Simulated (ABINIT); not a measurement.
# SnSe2 (P-3m1): G0W0 in ABINIT against the screening cutoff in the self-energy

Aim: move the screening cutoff in the self-energy of a G0W0 run on SnSe2 (P-3m1) over a wide range.

Calculated with ABINIT 10.8.3; PBE and many-body steps on it, plane waves.

## 1. Starting point

The structure is trigonal, space group P-3m1 (No. 164). Conventional cell: a = 3.811 Å, b = 3.811 Å, c = 6.136 Å, α = 90.00°, β = 90.00°, γ = 120.00°. Nearest to Sn lie 6 Se at 2.68 Å. Nearest to Se lie 3 Sn at 2.68 Å. Farther neighbours and most contacts between anions are not listed.

Coordinates:

```cif
data_structure
_symmetry_space_group_name_H-M 'P 1'
_symmetry_Int_Tables_number 1
_cell_length_a 3.8110
_cell_length_b 3.8110
_cell_length_c 6.1360
_cell_angle_alpha 90.000
_cell_angle_beta 90.000
_cell_angle_gamma 120.000
_cell_volume 77.18
loop_
_atom_site_label
_atom_site_type_symbol
_atom_site_fract_x
_atom_site_fract_y
_atom_site_fract_z
_atom_site_occupancy
Sn1 Sn 0.00000 0.00000 0.00000 1
Se2 Se 0.33333 0.66667 0.24900 1
Se3 Se 0.66667 0.33333 0.75100 1
```

The cell and positions come from the Crystallography Open Database and are kept as given unless a step says otherwise.

## 2. Screening, 3×3×2 mesh, 377 bands, screening to 217.7 eV

This step: ABINIT 10.8.3; RPA screening on PBE, plane waves, norm-conserving pseudopotentials.

The RPA dielectric matrix is built and inverted for each q.

Input file run.abi:

```
acell 3*1.0 Angstrom
rprim 
  3.810999999987 0.000000000003 0.000000000000
  -1.905499999996 3.300422813810 0.000000000000
  0.000000000000 0.000000000000 6.136000000000
ntypat 2
znucl 50 34
natom 3
typat 1 2 2
xred 
  0.000000000000 0.000000000000 0.000000000000
  0.333333333333 0.666666666667 0.249000000000
  0.666666666667 0.333333333333 0.751000000000
pp_dirpath "pseudos"
pseudos "Sn.upf, Se.upf"
ecut 39
ngkpt 3 3 2
nshiftk 1
shiftk 0 0 0
kptopt 1
chksymbreak 0
istwfk *1
occopt 1
irdwfk 1
optdriver 3
nband 377
ecuteps 8
inclvkb 2
awtr 1
symchi 1
indata_prefix "in"
outdata_prefix "out"
tmpdata_prefix "tmp"
```

Launch:

```sh
OMP_NUM_THREADS=1 mpirun -n 8 abinit run.abi > log
```

Output:

```text
.Version 10.8.3 of ABINIT. v10.8.2 released Aug 2026.

 Symmetries : space group P-3 m 1 (#164); Bravais hP (primitive hexag.)
[... echo of the input left out ...]
== DATASET  1 ==================================================================
-   mpi_nproc: 8, omp_nthreads: 1 (-1 if OMP is not activated)

--- !DatasetInfo
iteration_state: {dtset: 1, }
dimensions: {natom: 3, nkpt: 6, mband: 377, nsppol: 1, nspinor: 1, nspden: 1, mpw: 6092, }
cutoff_energies: {ecut:  39.0, pawecutdg:  -1.0, }
electrons: {nelect:   4.60000000E+01, charge:   0.00000000E+00, occopt:   1.00000000E+00, tsmear:   1.00000000E-02, }

 SCREENING: Calculation of the susceptibility and dielectric matrices

 Based on a program developped by R.W. Godby, V. Olevano, G. Onida, and L. Reining.
 Incorporated in ABINIT by V. Olevano, G.-M. Rignanese, and M. Torrent.
.Using double precision arithmetic ; gwpc =  8

[... cell and pseudopotentials left out ...]
--------------------------------------------------------------------------------

 ==== K-mesh for the wavefunctions ====
 Number of points in the irreducible wedge :     6
[... list of points left out ...]
 Together with 12 symmetry operations and time-reversal symmetry
 yields    18 points in the full Brillouin Zone.

 ==== Q-mesh for the screening function ====
 Number of points in the irreducible wedge :     6
[... list of points left out ...]
 Together with 12 symmetry operations and time-reversal symmetry
 yields    18 points in the full Brillouin Zone.

 setmesh: FFT mesh size selected  =    25x   25x   48
          total number of points  =        30000

 vcoul_init : cutoff-mode = AUXILIARY_FUNCTION
 q-points for optical limit:   1
     1)      0.000010    0.000020    0.000030

- screening: taking advantage of time-reversal symmetry
- Maximum band index for partially occupied states nbvw = 23
- Remaining bands to be divided among processors   nbcw = 354
- Number of bands treated by each node ~44

 Number of electrons calculated from density =   46.0000; Expected =   46.0000
 average of density, n =  0.088322
 r_s =    1.3930
 omega_plasma =   28.6675 [eV]

 calculating chi0 at frequencies [eV] :
  1    0.000000E+00    0.000000E+00
  2    0.000000E+00    2.866746E+01

--------------------------------------------------------------------------------
  q-point number  1        q = ( 0.000000, 0.000000, 0.000000) [r.l.u.]
--------------------------------------------------------------------------------
[... chi0 elements left out ...]
 For q-point:  0.000010 0.000020 0.000030
  dielectric constant =  20.2403
  dielectric constant without local fields =  23.0419

  Average fulfillment of the sum rule on Im[epsilon] for q-point    1 :    112.97  [%]
[... wings left out ...]
  q-point number  2        q = ( 0.333333, 0.000000, 0.000000) [r.l.u.]
--------------------------------------------------------------------------------
[... chi0 elements left out ...]
  Average fulfillment of the sum rule on Im[epsilon] for q-point    2 :    121.21  [%]

 [... 4 further q-points ...]
```

It took 3.1 min on 8 MPI ranks of Arm Neoverse N1, shared host; peak memory 2.6 GiB.

This step gave:

- ε∞ with local fields, on this mesh, along the program's q direction: 20.24
- the same without local fields: 23.04
- plasma frequency: 28.67 eV
- plane waves in the screening matrix: 573

Local fields lower ε∞ by 12 %. On a Γ-centred mesh this coarse the value itself is usually too large, while a short band sum pulls it down.

## 3. 0.8 Ha

This step: G0W0 on PBE, plane waves, norm-conserving pseudopotentials.

Edit run.abi of step 2 so:

```diff
@@ -24,8 +24,15 @@
 irdwfk 1
-optdriver 3
+optdriver 4
 nband 377
-ecuteps 8
-inclvkb 2
-awtr 1
-symchi 1
+gwcalctyp 0
+ecutsigx 39
+symsigma 1
+nkptgw 1
+kptgw 
+  0.0000000000 0.0000000000 0.0000000000
+bdgw 
+  21 25
+ecuteps 0.8
+irdscr 1
+ppmodel 1
 indata_prefix "in"
```

Output:

```text
.Version 10.8.3 of ABINIT. v10.8.2 released Aug 2026.

 Symmetries : space group P-3 m 1 (#164); Bravais hP (primitive hexag.)
[... echo of the input left out ...]
== DATASET  1 ==================================================================
-   mpi_nproc: 8, omp_nthreads: 1 (-1 if OMP is not activated)

--- !DatasetInfo
iteration_state: {dtset: 1, }
dimensions: {natom: 3, nkpt: 6, mband: 377, nsppol: 1, nspinor: 1, nspden: 1, mpw: 6092, }
cutoff_energies: {ecut:  39.0, pawecutdg:  -1.0, }
electrons: {nelect:   4.60000000E+01, charge:   0.00000000E+00, occopt:   1.00000000E+00, tsmear:   1.00000000E-02, }

 SIGMA: Calculation of the GW corrections

 Based on a program developped by R.W. Godby, V. Olevano, G. Onida, and L. Reining.
 Incorporated in ABINIT by V. Olevano, G.-M. Rignanese, and M. Torrent.
.Using double precision arithmetic ; gwpc =  8

[... cell and pseudopotentials left out ...]
--------------------------------------------------------------------------------

 ==== K-mesh for the wavefunctions ====
 Number of points in the irreducible wedge :     6
[... list of points left out ...]
 Together with 12 symmetry operations and time-reversal symmetry
 yields    18 points in the full Brillouin Zone.

 ==== Q-mesh for screening function ====
 Number of points in the irreducible wedge :     6
[... list of points left out ...]
 Together with 12 symmetry operations and time-reversal symmetry
 yields    18 points in the full Brillouin Zone.

 vcoul_init : cutoff-mode = AUXILIARY_FUNCTION
 q-points for optical limit:   1
     1)      0.000010    0.000020    0.000030
 setmesh: FFT mesh size selected  =    36x   36x   72
          total number of points  =        93312

 Number of electrons calculated from density =   46.0000; Expected =   46.0000
 average of density, n =  0.088322
 r_s =    1.3930
 omega_plasma =   28.6675 [eV]

 === KS Band Gaps ===
  >>>> For spin  1
   Minimum direct gap =   1.0626 [eV], located at k-point      :   0.0000  0.0000  0.0000
   Fundamental gap    =   1.0626 [eV], Top of valence bands at :   0.0000  0.0000  0.0000
                                       Bottom of conduction at :   0.0000  0.0000  0.0000
 SIGMA fundamental parameters:
 PLASMON POLE MODEL  1
 number of plane-waves for SigmaX                 5979
 number of plane-waves for SigmaC and W             23
 number of plane-waves for wavefunctions          5979
 number of bands                                   377
 number of independent spin polarizations            1
 number of spinorial components                      1
 number of k-points in IBZ                           6
 number of q-points in IBZ                           6
 number of symmetry operations                      12
 number of k-points in BZ                           18
 number of q-points in BZ                           18
 number of frequencies for dSigma/dE                 9
 frequency step for dSigma/dE [eV]                0.25
 number of omega for Sigma on real axis              0
 max omega for Sigma on real axis  [eV]           0.00
 zcut for avoiding poles [eV]                     0.10

 EPSILON^-1 parameters (SCR file):
 dimension of the eps^-1 matrix on file            573
 dimension of the eps^-1 matrix used                23
 number of plane-waves for wavefunctions          5979
 number of bands                                   377
 number of q-points in IBZ                           6
 number of frequencies                               2
 number of real frequencies                          1
 number of imag frequencies                          1

 matrix elements of self-energy operator (all in [eV])

 Perturbative Calculation

--- !SelfEnergy_ee
iteration_state: {dtset: 1, }
kpoint     : [   0.000,    0.000,    0.000, ]
spin       : 1
KS_gap     :    1.063
QP_gap     :    1.841
Delta_QP_KS:    0.778
data: !SigmaeeData |
     Band     E0 <VxcDFT>   SigX SigC(E0)      Z dSigC/dE  Sig(E)    E-E0       E
       21   3.393 -13.952 -17.164   2.506   0.808  -0.238 -14.522  -0.571   2.822
       22   3.393 -13.952 -17.164   2.506   0.808  -0.238 -14.522  -0.571   2.822
       23   3.798 -14.046 -17.403   2.429   0.810  -0.235 -14.798  -0.751   3.047
       24   4.861 -13.167 -10.116  -3.018   0.822  -0.217 -13.140   0.027   4.888
       25   6.747 -11.004  -7.092  -3.791   0.822  -0.217 -10.904   0.099   6.846

== END DATASET(S) ==============================================================
================================================================================

 -outvars: echo values of variables after computation  --------
           etotal      0.0000000000E+00
            nband         377
             nkpt           6
          spgroup         164
 [... the other variables as echoed above ...]

 Calculation completed.
```

Wall time 5.4 s (8 MPI ranks); peak memory 0.36 GiB; 42 s of CPU time.

Numbers from this step:

```
G0W0 gap on the points computed              : 1.841 eV
starting gap on the mesh                     : 1.063 eV
k of the valence top                         : 0, 0, 0
k of the conduction bottom                   : 0, 0, 0
Z at the valence top                         : 0.81
Z at the conduction bottom                   : 0.822
least direct G0W0 gap on the computed points : 1.841 eV
```

## 4. 1.6 Ha

Edit run.abi of step 3 so:

```diff
@@ -34,3 +34,3 @@
   21 25
-ecuteps 0.8
+ecuteps 1.6
 irdscr 1
```

Output:

```text
.Version 10.8.3 of ABINIT. v10.8.2 released Aug 2026.

 Symmetries : space group P-3 m 1 (#164); Bravais hP (primitive hexag.)
[... echo of the input left out ...]
== DATASET  1 ==================================================================
-   mpi_nproc: 8, omp_nthreads: 1 (-1 if OMP is not activated)

--- !DatasetInfo
iteration_state: {dtset: 1, }
dimensions: {natom: 3, nkpt: 6, mband: 377, nsppol: 1, nspinor: 1, nspden: 1, mpw: 6092, }
cutoff_energies: {ecut:  39.0, pawecutdg:  -1.0, }
electrons: {nelect:   4.60000000E+01, charge:   0.00000000E+00, occopt:   1.00000000E+00, tsmear:   1.00000000E-02, }

 SIGMA: Calculation of the GW corrections

 Based on a program developped by R.W. Godby, V. Olevano, G. Onida, and L. Reining.
 Incorporated in ABINIT by V. Olevano, G.-M. Rignanese, and M. Torrent.
.Using double precision arithmetic ; gwpc =  8

[... cell and pseudopotentials left out ...]
--------------------------------------------------------------------------------

 ==== K-mesh for the wavefunctions ====
 Number of points in the irreducible wedge :     6
[... list of points left out ...]
 Together with 12 symmetry operations and time-reversal symmetry
 yields    18 points in the full Brillouin Zone.

 ==== Q-mesh for screening function ====
 Number of points in the irreducible wedge :     6
[... list of points left out ...]
 Together with 12 symmetry operations and time-reversal symmetry
 yields    18 points in the full Brillouin Zone.

 vcoul_init : cutoff-mode = AUXILIARY_FUNCTION
 q-points for optical limit:   1
     1)      0.000010    0.000020    0.000030
 setmesh: FFT mesh size selected  =    36x   36x   72
          total number of points  =        93312

 Number of electrons calculated from density =   46.0000; Expected =   46.0000
[...]
number of q-points in IBZ                           6
 number of symmetry operations                      12
 number of k-points in BZ                           18
 number of q-points in BZ                           18
 number of frequencies for dSigma/dE                 9
 frequency step for dSigma/dE [eV]                0.25
 number of omega for Sigma on real axis              0
 max omega for Sigma on real axis  [eV]           0.00
 zcut for avoiding poles [eV]                     0.10

 EPSILON^-1 parameters (SCR file):
 dimension of the eps^-1 matrix on file            573
 dimension of the eps^-1 matrix used                43
 number of plane-waves for wavefunctions          5979
 number of bands                                   377
 number of q-points in IBZ                           6
 number of frequencies                               2
 number of real frequencies                          1
 number of imag frequencies                          1

 matrix elements of self-energy operator (all in [eV])

 Perturbative Calculation

--- !SelfEnergy_ee
iteration_state: {dtset: 1, }
kpoint     : [   0.000,    0.000,    0.000, ]
spin       : 1
KS_gap     :    1.063
QP_gap     :    1.732
Delta_QP_KS:    0.670
data: !SigmaeeData |
     Band     E0 <VxcDFT>   SigX SigC(E0)      Z dSigC/dE  Sig(E)    E-E0       E
       21   3.393 -13.952 -17.164   2.375   0.798  -0.253 -14.620  -0.669   2.724
       22   3.393 -13.952 -17.164   2.375   0.798  -0.253 -14.620  -0.669   2.724
       23   3.798 -14.046 -17.403   2.391   0.801  -0.248 -14.820  -0.774   3.025
       24   4.861 -13.167 -10.116  -3.179   0.815  -0.227 -13.271  -0.104   4.757
       25   6.747 -11.004  -7.092  -3.963   0.816  -0.226 -11.045  -0.042   6.705

== END DATASET(S) ==============================================================
================================================================================

 -outvars: echo values of variables after computation  --------
           etotal      0.0000000000E+00
            nband         377
             nkpt           6
          spgroup         164
 [... the other variables as echoed above ...]

 Calculation completed.
```

Run time: 5.8 s. Hardware: 8 MPI ranks; peak memory 0.36 GiB.

This step gave:

* G0W0 gap on the points computed: 1.732 eV
* starting gap on the mesh: 1.063 eV
* k of the valence top: 0, 0, 0
* k of the conduction bottom: 0, 0, 0
* Z at the valence top: 0.801
* Z at the conduction bottom: 0.815
* least direct G0W0 gap on the computed points: 1.732 eV

## 5. 2.8 Ha

The self-energy is evaluated for the states that the input lists, and the levels follow from it, in one-shot runs by the linearised quasiparticle equation.

Edit run.abi of step 4 so:

```diff
@@ -34,3 +34,3 @@
   21 25
-ecuteps 1.6
+ecuteps 2.8
 irdscr 1
```

Output:

```text
.Version 10.8.3 of ABINIT. v10.8.2 released Aug 2026.

 Symmetries : space group P-3 m 1 (#164); Bravais hP (primitive hexag.)
[... echo of the input left out ...]
== DATASET  1 ==================================================================
-   mpi_nproc: 8, omp_nthreads: 1 (-1 if OMP is not activated)

--- !DatasetInfo
iteration_state: {dtset: 1, }
dimensions: {natom: 3, nkpt: 6, mband: 377, nsppol: 1, nspinor: 1, nspden: 1, mpw: 6092, }
cutoff_energies: {ecut:  39.0, pawecutdg:  -1.0, }
[...]
23   3.798 -14.046 -17.403   2.076   0.792  -0.263 -15.060  -1.014   2.784
       24   4.861 -13.167 -10.116  -3.368   0.806  -0.240 -13.423  -0.256   4.605
       25   6.747 -11.004  -7.092  -4.114   0.810  -0.234 -11.168  -0.164   6.583

== END DATASET(S) ==============================================================
================================================================================

 -outvars: echo values of variables after computation  --------
           etotal      0.0000000000E+00
            nband         377
             nkpt           6
          spgroup         164
 [... the other variables as echoed above ...]

 Calculation completed.
```

The job ended after 7.2 s (8 MPI ranks; peak memory 1.4 GiB).

Numbers from this step:

```
G0W0 gap on the points computed              : 1.821 eV
starting gap on the mesh                     : 1.063 eV
k of the valence top                         : 0, 0, 0
k of the conduction bottom                   : 0, 0, 0
least direct G0W0 gap on the computed points : 1.821 eV
```

The gap on the mesh goes from 1.06 eV to 1.82 eV, a correction of +0.76 eV.

(Continued in part 2 of 2.)

[Paths, hosts, dates, memory and timing lines, banners, echoed tables and standing remarks are left out of the program output.]

[Logs are printed without paths, hosts, clocks, repeated set-up lines and the standing remarks that a program may print on its own settings, such as how far it seeks lower states.]

[Runs of the session that timed out or met a known fault of the program may be left out.]

[Hosts, paths, dates, database ids (printed as entryN), source tags and the programs' standing remarks are cut or masked in the printed files.]

[G0W0 gaps are taken among the corrected bands and points alone; a level outside them can change the order at an edge.]

[Where the unnamed code stands beside ABINIT at settings called matched, ABINIT's density can come from a denser mesh and the files from another edition; pairs whose starting gaps differed by over 0.03 eV were left out, so agreement reads better than it is.]
